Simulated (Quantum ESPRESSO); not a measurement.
# Bands by layer and vacuum level of monolayer GeS, strain -3 %

How far below the vacuum do the levels of monolayer GeS, strain -3 % lie, and where along the normal do they sit?

Main program and level: Quantum ESPRESSO 7.5; DFT, PBEsol, plane waves, ultrasoft GBRV pseudopotentials, scalar-relativistic.

## 1. The starting structure

Symmetry: Pnma, No. 62, orthorhombic system. Conventional cell: a = 10.481 Å, b = 3.646 Å, c = 4.299 Å, α = 90.00°, β = 90.00°, γ = 90.00°. Ge has 3 S at 2.44 to 2.45 Å nearest. S has 3 Ge at 2.44 to 2.45 Å nearest. Farther neighbours and most contacts between anions are not listed.

As a file:

```xyz
8
Lattice="10.4810 0.0000 0.0000 0.0000 3.6460 0.0000 0.0000 0.0000 4.2990" Properties=species:S:1:pos:R:3 pbc="T T T"
Ge    9.2013    2.7345    3.7500
Ge    6.5202    0.9115    1.6005
Ge    3.9608    2.7345    2.6985
Ge    1.2797    0.9115    0.5490
S     1.5774    2.7345    2.1396
S     3.6631    0.9115    4.2891
S     6.8179    2.7345    0.0099
S     8.9036    0.9115    2.1594
```

## 2. Projected DOS and spectra

projwfc.x splits the states by atom and shell, which the spectra need, since each shell has its own cross section.

Contents of projwfc.in:

```
&projwfc
  prefix = 'pes'
  outdir = './tmp'
  filpdos = 'pes'
  ngauss = 0
  degauss = 0.00735
  DeltaE = 0.05
  Emin = -22.13
  Emax = 19.87
/
```

On the command line:

```console
$ OMP_NUM_THREADS=1 mpirun -n 4 projwfc.x -nk 4 -in projwfc.in > projwfc.out
```

Output:

```text
Program PROJWFC v.7.5 starts

     This program is part of the open-source Quantum ESPRESSO suite
     for quantum simulation of materials; please cite
         "P. Giannozzi et al., J. Phys.:Condens. Matter 21 395502 (2009);
         "P. Giannozzi et al., J. Phys.:Condens. Matter 29 465901 (2017);
         "P. Giannozzi et al., J. Chem. Phys. 152 154105 (2020);
          URL
     in publications or presentations arising from this work. More details at

     Parallel version (MPI & OpenMP), running on       4 processor cores
     Number of MPI processes:                 4
     Threads/MPI process:                     1

     MPI processes distributed on     1 nodes
     K-points division:     npool     =       4
     100609 MiB available memory on the printing compute node when the environment starts

     ./tmp/pes.save/

     IMPORTANT: XC functional enforced from input :
     Exchange-correlation= PBESOL
                           (   1   4  10   8   0   0   0)
     Any further DFT definition will be discarded
     Please, verify this is what you really want

     G-vector sticks info
     --------------------
     sticks:   dense  smooth     PW     G-vecs:    dense   smooth      PW
     Sum        2187    1725    525                52951    37905    6269

     Using Slab Decomposition

     Check: negative core charge=   -0.000001

     Gaussian broadening (read from input): ngauss,degauss=   0    0.007350

     Calling projwave ....
     Subspace diagonalization in iterative solution of the eigenvalue problem:
     a serial algorithm will be used

  Problem Sizes
  natomwfc =           52
  nbnd     =           52
  nkstot   =           90
  npwx     =         4784
  nkb      =          144

     Atomic states used for projection
     (read from pseudopotential files):

     state #   1: atom   1 (Ge ), wfc  1 (l=2 m= 1)
     state #   2: atom   1 (Ge ), wfc  1 (l=2 m= 2)
     state #   3: atom   1 (Ge ), wfc  1 (l=2 m= 3)
     state #   4: atom   1 (Ge ), wfc  1 (l=2 m= 4)
     state #   5: atom   1 (Ge ), wfc  1 (l=2 m= 5)
     state #   6: atom   1 (Ge ), wfc  2 (l=0 m= 1)
     state #   7: atom   1 (Ge ), wfc  3 (l=1 m= 1)
     state #   8: atom   1 (Ge ), wfc  3 (l=1 m= 2)
     state #   9: atom   1 (Ge ), wfc  3 (l=1 m= 3)
     state #  10: atom   2 (Ge ), wfc  1 (l=2 m= 1)
     state #  11: atom   2 (Ge ), wfc  1 (l=2 m= 2)
     state #  12: atom   2 (Ge ), wfc  1 (l=2 m= 3)
     state #  13: atom   2 (Ge ), wfc  1 (l=2 m= 4)
     state #  14: atom   2 (Ge ), wfc  1 (l=2 m= 5)
     state #  15: atom   2 (Ge ), wfc  2 (l=0 m= 1)
     state #  16: atom   2 (Ge ), wfc  3 (l=1 m= 1)
[...]
state #  29: atom   4 (Ge ), wfc  1 (l=2 m= 2)
     state #  30: atom   4 (Ge ), wfc  1 (l=2 m= 3)
     state #  31: atom   4 (Ge ), wfc  1 (l=2 m= 4)
     state #  32: atom   4 (Ge ), wfc  1 (l=2 m= 5)
     state #  33: atom   4 (Ge ), wfc  2 (l=0 m= 1)
     state #  34: atom   4 (Ge ), wfc  3 (l=1 m= 1)
     state #  35: atom   4 (Ge ), wfc  3 (l=1 m= 2)
     state #  36: atom   4 (Ge ), wfc  3 (l=1 m= 3)
     state #  37: atom   5 (S  ), wfc  1 (l=0 m= 1)
     state #  38: atom   5 (S  ), wfc  2 (l=1 m= 1)
     state #  39: atom   5 (S  ), wfc  2 (l=1 m= 2)
     state #  40: atom   5 (S  ), wfc  2 (l=1 m= 3)
     state #  41: atom   6 (S  ), wfc  1 (l=0 m= 1)
     state #  42: atom   6 (S  ), wfc  2 (l=1 m= 1)
     state #  43: atom   6 (S  ), wfc  2 (l=1 m= 2)
     state #  44: atom   6 (S  ), wfc  2 (l=1 m= 3)
     state #  45: atom   7 (S  ), wfc  1 (l=0 m= 1)
     state #  46: atom   7 (S  ), wfc  2 (l=1 m= 1)
     state #  47: atom   7 (S  ), wfc  2 (l=1 m= 2)
     state #  48: atom   7 (S  ), wfc  2 (l=1 m= 3)
     state #  49: atom   8 (S  ), wfc  1 (l=0 m= 1)
     state #  50: atom   8 (S  ), wfc  2 (l=1 m= 1)
     state #  51: atom   8 (S  ), wfc  2 (l=1 m= 2)
     state #  52: atom   8 (S  ), wfc  2 (l=1 m= 3)

 k =   0.0000000000  0.0000000000  0.0000000000
==== e(   1) =   -16.97646 eV ====
     psi = 0.190*[#   4]+0.190*[#  13]+0.190*[#  22]+0.190*[#  31]+0.050*[#   2]
          +0.050*[#  11]+0.050*[#  20]+0.050*[#  29]+0.009*[#   1]+0.009*[#  10]
          +0.009*[#  19]+0.009*[#  28]
    |psi|^2 = 1.000
==== e(   2) =   -16.97168 eV ====
     psi = 0.160*[#   4]+0.160*[#  13]+0.160*[#  22]+0.160*[#  31]+0.065*[#   2]
          +0.065*[#  11]+0.065*[#  20]+0.065*[#  29]+0.025*[#   1]+0.025*[#  10]
          +0.025*[#  19]+0.025*[#  28]
    |psi|^2 = 1.000
==== e(   3) =   -16.96793 eV ====
     psi = 0.186*[#   4]+0.186*[#  13]+0.186*[#  22]+0.186*[#  31]+0.038*[#   2]
          +0.038*[#  11]+0.038*[#  20]+0.038*[#  29]+0.025*[#   1]+0.025*[#  10]
          +0.025*[#  19]+0.025*[#  28]
    |psi|^2 = 1.000
==== e(   4) =   -16.96448 eV ====
     psi = 0.149*[#   4]+0.149*[#  13]+0.149*[#  22]+0.149*[#  31]+0.053*[#   2]
          +0.053*[#  11]+0.053*[#  20]+0.053*[#  29]+0.047*[#   1]+0.047*[#  10]
          +0.047*[#  19]+0.047*[#  28]
    |psi|^2 = 1.000
==== e(   5) =   -16.96388 eV ====
     psi = 0.217*[#   3]+0.217*[#  12]+0.217*[#  21]+0.217*[#  30]+0.033*[#   5]
          +0.033*[#  14]+0.033*[#  23]+0.033*[#  32]
    |psi|^2 = 1.000
==== e(   6) =   -16.96218 eV ====
     psi = 0.218*[#   3]+0.218*[#  12]+0.218*[#  21]+0.218*[#  30]+0.031*[#   5]
          +0.031*[#  14]+0.031*[#  23]+0.031*[#  32]
    |psi|^2 = 1.000
==== e(   7) =   -16.96146 eV ====
     psi = 0.209*[#   3]+0.209*[#  12]+0.209*[#  21]+0.209*[#  30]+0.041*[#   5]
          +0.041*[#  14]+0.041*[#  23]+0.041*[#  32]
    |psi|^2 = 1.000
==== e(   8) =   -16.95975 eV ====
     psi = 0.205*[#   3]+0.205*[#  12]+0.205*[#  21]+0.205*[#  30]+0.045*[#   5]
          +0.045*[#  14]+0.045*[#  23]+0.045*[#  32]
    |psi|^2 = 1.000
==== e(   9) =   -16.93967 eV ====
     psi = 0.210*[#   1]+0.210*[#  10]+0.210*[#  19]+0.210*[#  28]+0.039*[#   4]
          +0.039*[#  13]+0.039*[#  22]+0.039*[#  31]
    |psi|^2 = 1.000
==== e(  10) =   -16.93902 eV ====
     psi = 0.240*[#   1]+0.240*[#  10]+0.240*[#  19]+0.240*[#  28]+0.005*[#   2]
          +0.005*[#  11]+0.005*[#  20]+0.005*[#  29]+0.005*[#   4]+0.005*[#  13]
          +0.005*[#  22]+0.005*[#  31]
    |psi|^2 = 1.000
==== e(  11) =   -16.93606 eV ====
     psi = 0.205*[#   5]+0.205*[#  14]+0.205*[#  23]+0.205*[#  32]+0.044*[#   3]
          +0.044*[#  12]+0.044*[#  21]+0.044*[#  30]
    |psi|^2 = 1.000
==== e(  12) =   -16.93289 eV ====
     psi = 0.187*[#   1]+0.187*[#  10]+0.187*[#  19]+0.187*[#  28]+0.063*[#   4]
          +0.063*[#  13]+0.063*[#  22]+0.063*[#  31]
    |psi|^2 = 1.000
==== e(  13) =   -16.93261 eV ====
     psi = 0.224*[#   1]+0.224*[#  10]+0.224*[#  19]+0.224*[#  28]+0.017*[#   4]
[...]
+0.051*[#  13]+0.051*[#  22]+0.051*[#  31]+0.015*[#   1]+0.015*[#  10]
          +0.015*[#  19]+0.015*[#  28]
    |psi|^2 = 1.000
[...]
+0.054*[#  13]+0.054*[#  22]+0.054*[#  31]+0.001*[#   1]+0.001*[#  10]
          +0.001*[#  19]+0.001*[#  28]
[...]
+0.033*[#  12]+0.033*[#  21]+0.033*[#  30]
[...]
+0.037*[#  13]+0.037*[#  22]+0.037*[#  31]+0.016*[#   1]+0.016*[#  10]
          +0.016*[#  19]+0.016*[#  28]
[...]
+0.046*[#  13]+0.046*[#  22]+0.046*[#  31]
[...]
+0.081*[#  15]+0.081*[#  24]+0.081*[#  33]+0.005*[#   8]+0.005*[#  17]
          +0.005*[#  26]+0.005*[#  35]+0.002*[#   7]+0.002*[#  16]+0.002*[#  25]
          +0.002*[#  34]
[...]
+0.050*[#  15]+0.050*[#  24]+0.050*[#  33]+0.045*[#   8]+0.045*[#  17]
          +0.045*[#  26]+0.045*[#  35]+0.005*[#  39]+0.005*[#  43]+0.005*[#  47]
          +0.005*[#  51]+0.002*[#   7]+0.002*[#  16]+0.002*[#  25]+0.002*[#  34]

[...]
+0.032*[#  15]+0.032*[#  24]+0.032*[#  33]+0.024*[#   8]+0.024*[#  17]
          +0.024*[#  26]+0.024*[#  35]+0.010*[#   7]+0.010*[#  16]+0.010*[#  25]
[...]
+0.002*[#  38]+0.002*[#  42]+0.002*[#  46]+0.002*[#  50]
[...]
+0.001*[#  50]
[...]
+0.001*[#   8]+0.001*[#  17]+0.001*[#  26]+0.001*[#  35]
[...]
+0.003*[#  38]+0.003*[#  42]+0.003*[#  46]+0.003*[#  50]
[...]
+0.023*[#  50]
[...]
+0.015*[#  51]
[...]
+0.003*[#  37]+0.003*[#  41]+0.003*[#  45]+0.003*[#  49]
[...]
+0.069*[#  18]+0.069*[#  27]+0.069*[#  36]
[...]
+0.062*[#  18]+0.062*[#  27]+0.062*[#  36]
[...]
+0.054*[#  18]+0.054*[#  27]+0.054*[#  36]
[...]
+0.040*[#  18]+0.040*[#  27]+0.040*[#  36]
[...]
+0.019*[#  35]
[...]
+0.002*[#  39]+0.002*[#  43]+0.002*[#  47]+0.002*[#  51]
[...]
+0.006*[#  39]+0.006*[#  43]+0.006*[#  47]+0.006*[#  51]
[...]
+0.001*[#  34]
[...]
+0.054*[#  44]+0.054*[#  48]+0.054*[#  52]
[...]
+0.001*[#   6]+0.001*[#  15]+0.001*[#  24]+0.001*[#  33]
[...]
+0.002*[#  38]+0.002*[#  42]+0.002*[#  46]+0.002*[#  50]
[...]
k =   0.0000000000  0.0000000000  0.3047511049
[...]
+0.010*[#  19]+0.010*[#  28]
[...]
+0.025*[#  19]+0.025*[#  28]
[...]
+0.024*[#  19]+0.024*[#  28]
[...]
+0.045*[#  19]+0.045*[#  28]
[...]
+0.006*[#  20]+0.006*[#  29]
[...]
+0.002*[#  20]+0.002*[#  29]
[...]
+0.007*[#  20]+0.007*[#  29]
[...]
+0.002*[#  38]+0.002*[#  42]+0.002*[#  46]+0.002*[#  50]
[...]
+0.002*[#  38]+0.002*[#  42]+0.002*[#  46]+0.002*[#  50]
[...]
+0.004*[#   8]+0.004*[#  17]+0.004*[#  26]+0.004*[#  35]
[...]
+0.001*[#  39]+0.001*[#  43]+0.001*[#  47]+0.001*[#  51]
[...]
+0.008*[#   7]+0.008*[#  16]+0.008*[#  25]+0.008*[#  34]
[...]
+0.006*[#   7]+0.006*[#  16]+0.006*[#  25]+0.006*[#  34]
[...]
+0.002*[#   6]+0.002*[#  15]+0.002*[#  24]+0.002*[#  33]
[...]
+0.003*[#  37]+0.003*[#  41]+0.003*[#  45]+0.003*[#  49]
[...]
k =   0.0000000000  0.0000000000  0.6095022098
[...]
k =   0.0000000000  0.0000000000  0.9142533147
[...]
k =   0.0000000000  0.0000000000 -1.2190044196
[...]
+0.044*[#  44]+0.044*[#  48]+0.044*[#  52]
[...]
+0.040*[#  44]+0.040*[#  48]+0.040*[#  52]
[...]
+0.040*[#  44]+0.040*[#  48]+0.040*[#  52]
[...]
k =   0.0000000000  0.2874657159  0.0000000000
[...]
+0.004*[#  30]
[...]
+0.003*[#  30]
[...]
+0.001*[#  29]
[...]
+0.003*[#  29]
[...]
+0.002*[#   7]+0.002*[#  16]+0.002*[#  25]+0.002*[#  34]
[...]
+0.001*[#  42]+0.001*[#  46]+0.001*[#  50]
[...]
+0.004*[#   7]+0.004*[#  16]+0.004*[#  25]+0.004*[#  34]
[...]
+0.008*[#   8]+0.008*[#  17]+0.008*[#  26]+0.008*[#  35]
[...]
+0.003*[#  40]+0.003*[#  44]+0.003*[#  48]+0.003*[#  52]
[...]
+0.004*[#   9]+0.004*[#  18]+0.004*[#  27]+0.004*[#  36]
[...]
+0.006*[#  40]+0.006*[#  44]+0.006*[#  48]+0.006*[#  52]
[...]
+0.015*[#  51]
[...]
+0.002*[#  41]+0.002*[#  45]+0.002*[#  49]
[...]
+0.001*[#  41]+0.001*[#  45]+0.001*[#  49]
[...]
+0.002*[#  17]+0.002*[#  26]+0.002*[#  35]
[...]
+0.001*[#  16]+0.001*[#  25]+0.001*[#  34]
[...]
+0.001*[#  37]+0.001*[#  41]+0.001*[#  45]+0.001*[#  49]
[...]
==== e(  37) =    
[... cut ...]
074*[#  20]+0.074*[#  29]+0.015*[#   1]+0.015*[#  10]
[...]
+0.005*[#  45]+0.005*[#  49]
    |psi|^2 = 0.988
==== e(  40) =     5.91798 eV ====
     psi = 0.054*[#   6]+0.054*[#  15]+0.054*[#  24]+0.054*[#  33]+0.053*[#  40]
[...]
+0.005*[#  45]+0.005*[#  49]
    |psi|^2 = 0.988
==== e(  41) =     9.26248 eV ====
     psi = 0.092*[#   9]+0.092*[#  18]+0.092*[#  27]+0.092*[#  36]+0.032*[#   7]
[...]
+0.009*[#  26]+0.009*[#  35]
    |psi|^2 = 0.916
==== e(  42) =     9.26248 eV ====
     psi = 0.092*[#   9]+0.092*[#  18]+0.092*[#  27]+0.092*[#  36]+0.032*[#   7]
[...]
+0.009*[#  26]+0.009*[#  35]
    |psi|^2 = 0.916
==== e(  43) =     9.26248 eV ====
     psi = 0.092*[#   9]+0.092*[#  18]+0.092*[#  27]+0.092*[#  36]+0.032*[#   7]
[...]
+0.009*[#  26]+0.009*[#  35]
    |psi|^2 = 0.916
==== e(  44) =     9.26248 eV ====
     psi = 0.092*[#   9]+0.092*[#  18]+0.092*[#  27]+0.092*[#  36]+0.032*[#   7]
[...]
+0.009*[#  26]+0.009*[#  35]
    |psi|^2 = 0.916
==== e(  45) =    10.72043 eV ====
     psi = 0.096*[#   7]+0.096*[#  16]+0.096*[#  25]+0.096*[#  34]+0.039*[#  40]
[...]
+0.004*[#  45]+0.004*[#  49]
    |psi|^2 = 0.877
==== e(  46) =    10.72043 eV ====
     psi = 0.096*[#   7]+0.096*[#  16]+0.096*[#  25]+0.096*[#  34]+0.039*[#  40]
[...]
+0.024*[#  35]+0.017*[#  39]+0.017*[#  43]+0.017*[#  47]+0.017*[#  51]
          +0.009*[#  38]+0.009*[#  42]+0.009*[#  46]+0.009*[#  50]+0.005*[#   6]
          +0.005*[#  15]+0.005*[#  24]+0.005*[#  33]+0.004*[#  37]+0.004*[#  41]
          +0.004*[#  45]+0.004*[#  49]
    |psi|^2 = 0.877
==== e(  47) =    10.72043 eV ====
     psi = 0.096*[#   7]+0.096*[#  16]+0.096*[#  25]+0.096*[#  34]+0.039*[#  40]
          +0.039*[#  44]+0.039*[#  48]+0.039*[#  52]+0.026*[#   9]+0.026*[#  18]
          +0.026*[#  27]+0.026*[#  36]+0.024*[#   8]+0.024*[#  17]+0.024*[#  26]
          +0.024*[#  35]+0.017*[#  39]+0.017*[#  43]+0.017*[#  47]+0.017*[#  51]
          +0.009*[#  38]+0.009*[#  42]+0.009*[#  46]+0.009*[#  50]+0.005*[#   6]
          +0.005*[#  15]+0.005*[#  24]+0.005*[#  33]+0.004*[#  37]+0.004*[#  41]
```

Wall time 3 s (4 MPI ranks of AMD EPYC 9R14 (Zen 4), shared host).

Numbers from this step:

- zero of energy: valence-band maximum
- gap from the DOS mesh: 1.052 eV
- share of occupied states in no projected shell: 0.0035 of the occupied states in the window

Maxima picked by a test of local sharpness, so broad peaks and shoulders can be missing; peaks within 0.45 eV of a curve's cut are left out. Valence peaks, by row:

```tsv
photon energy (eV)	binding energy (eV)	height (% of the maximum within 13 eV)	main shell	its share (%)
21.2	8.13	25.62	S 3p	87.92
21.2	3.63	86.1	S 3p	76.73
21.2	2.38	100	S 3p	82.76
21.2	1.13	73.85	S 3p	77.21
60	12.73	74.03	S 3s	86.41
60	8.13	51.87	S 3p	47.37
60	3.63	82.27	S 3p	87.53
60	2.33	100	S 3p	90.29
60	1.13	76.37	S 3p	81.38
100	12.73	69.7	S 3s	77.73
100	8.13	51.49	S 3p	47.21
100	3.63	82.61	S 3p	86.25
100	2.33	100	S 3p	89.34
100	1.13	75.88	S 3p	81.03
1487	12.73	100	S 3s	82.28
1487	8.13	67.37	Ge 4s	67.22
1487	3.68	52.11	S 3p	48.94
1487	2.28	57.1	S 3p	55.99
1487	1.13	59	S 3p	37.4
9252	12.73	95.56	S 3s	82.82
9252	8.18	100	Ge 4s	88.61
9252	3.68	27.88	Ge 4s	36.7
9252	1.08	53.05	Ge 4s	73.04
```

Recipe: projected DOS times atomic cross section and asymmetry factor (unpolarised light, 54.7° from the beam), occupied states only, a Lorentzian width of 0.2 eV growing by 0.05 eV per eV of binding energy, and a resolution of 0.3 eV. Curves are cut 10 eV under the photon energy, above any shell that the free atom's threshold puts out of reach, or at the lower edge of the window: 11.2 eV at 21.2 eV, 24.7 eV at 60 eV, 24.7 eV at 100 eV, 24.7 eV at 1486.7 eV and 24.7 eV at 9251.7 eV. Matrix elements of the solid and inelastic losses aren't modelled, nor non-dipole terms, which matter above 3 keV.

How the area divides among the shells (%):

```tsv
shell	21.2 eV	60 eV	100 eV	1486.7 eV	9251.7 eV
Ge 3d	0.0	68.6	84.6	71.4	16.8
Ge 4s	0.1	3.2	1.5	7.8	44.5
Ge 4p	20.7	1.1	0.5	4.2	7.2
S 3s	0.0	8.0	3.5	9.9	28.0
S 3p	79.3	19.2	9.9	6.6	3.5
```

Cross sections used, in Mb an electron:

```tsv
shell	21.2 eV	60 eV	100 eV	1486.7 eV	9251.7 eV
Ge 3d	-	0.46	0.77	0.0019	1.7e-6
Ge 4s	0.0022	0.075	0.047	7.4e-4	1.6e-5
Ge 4p	0.73	0.023	0.016	3.6e-4	2.3e-6
S 3s	-	0.19	0.12	9.8e-4	1.0e-5
S 3p	1.1	0.18	0.13	2.5e-4	5.0e-7
```

(Continued in part 2 of 6.)

[Logs are printed without paths, hosts, clocks, repeated set-up lines and the standing remarks that a program may print on its own settings, such as how far it seeks lower states.]

[Hosts, paths, dates, database ids (printed as entryN), source tags and the programs' standing remarks are cut or masked in the printed files.]

[Maps of the electrostatic potential energy from the unnamed code leave out the sawtooth potential of an applied field or a dipole correction, so their vacuum need not be flat; work functions include it.]
